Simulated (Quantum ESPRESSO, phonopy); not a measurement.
# Be2C: energy less the reference against volume, fitted and tested on a withheld row

The database entry behind the starting cell differs from later determinations by our own check (0.1 to 0.3 % short, probably kX units), so it need not match the best structure at ambient conditions.

System: Be2C, 2 Be and 1 C in the cell, space group Fm-3m. From the study “Be2C (Fm-3m): phonons against volume”.

Method: DFT LDA, scalar-relativistic, plane waves, GBRV ultrasoft pseudopotentials (Quantum ESPRESSO 7.5). Settings shared by all rows: cutoff 45 Ry. The printed pressures lie 0.21 GPa below −dE/dV of the same runs on average, in a series that spans 13 GPa: energy and stress disagree, as they do when the basis is incomplete, so the pressures are not converged. The supercell is 7.3 Å across at its narrowest and was not tested against a larger one: only its own wavevectors are exact, and acoustic branches between them, with the entropy at low temperature, can be off.

Computed values, one withheld:

```
volume (Å³/atom)  energy less the reference (meV/atom)
          6.2909                                 4.348
          6.3882                                     ?
          6.4855                                 0.000
          6.5828                                 0.847
          6.6801                                 3.571
```

Q: What energy less the reference should the row at volume = 6.3882 Å³/atom hold? Fit a suitable law to the other rows.

**Law.** Energy against volume follows the Birch–Murnaghan form, which is a polynomial in the Eulerian strain: second order (which fixes B′ at 4), a parabola in t = (V/6.4855)^(−2/3) − 1. In symbols, E = c0 + c1 t + c2 t², with energy less the reference in meV/atom.

**Fit.** Least squares on 4 rows gives c0 = -0.009216, c1 = 9.67262 and c2 = 9882.51.

```
volume (Å³/atom)           t  computed      fit  computed − fit
          6.2909    0.020517     4.348   4.3495         -0.0015
          6.4855           0     0.000  -0.0092          0.0092
          6.5828  -0.0098784     0.847   0.8596         -0.0126
          6.6801   -0.019516     3.571   3.5662          0.0048
```

The slope vanishes at t = -4.89e-4, so the minimum lies at V = 6.4855 × (1 + t)^(−3/2) = 6.49 Å³/atom. There B = V d²E/dV² = (4/9)(1 + t)² (d²E/dt²) / V = 217 GPa.

**Prediction.** At volume = 6.3882 Å³/atom, t = 0.010129, so the law predicts 1.1026 meV/atom. The computed value is 1.140 meV/atom, 0.0374 above the prediction. The row lies between fitted rows, so this is an interpolation.

Measured cost of this study's runs, whether or not they are used above (LDA, Be2C, cutoff 45 Ry), on shared hosts:

| program | run | atoms | k-mesh | supercell | hardware | runs | wall time |
| --- | --- | --- | --- | --- | --- | --- | --- |
| Quantum ESPRESSO's pw.x | SCF | 3 | 8×8×8 | – | 8 MPI ranks of Arm Neoverse V2 | 1 | 1.2 s |
| Quantum ESPRESSO's pw.x | cell relaxation | 3 | 12×12×12 | – | 8 MPI ranks of Arm Neoverse V2 | 1 | 5 s |
| Quantum ESPRESSO's pw.x | SCF | 3 | 12×12×12 | – | 8 MPI ranks of Arm Neoverse V2 | 6 | 1.8 to 2.2 s each |
| Quantum ESPRESSO's ph.x | phonons by linear response | 3 | 12×12×12 | – | 8 MPI ranks of Arm Neoverse V2 | 6 | 22 to 26 s each |
| Quantum ESPRESSO's pw.x | SCF | 81 in the unit cell | 3×3×3 | 3×3×3 | 4 MPI ranks of Arm Neoverse V2 | 6 | 11 to 15 min each |

Each time is that of one step. Some steps read the files of earlier runs, which need not all be listed here.

[Logs are printed without paths, hosts, clocks, repeated set-up lines and the standing remarks that a program may print on its own settings, such as how far it seeks lower states.]

[Hosts, paths, dates, database ids (printed as entryN), source tags and the programs' standing remarks are cut or masked in the printed files.]

[A step with changed settings may run another functional than the one named; its input shows which.]
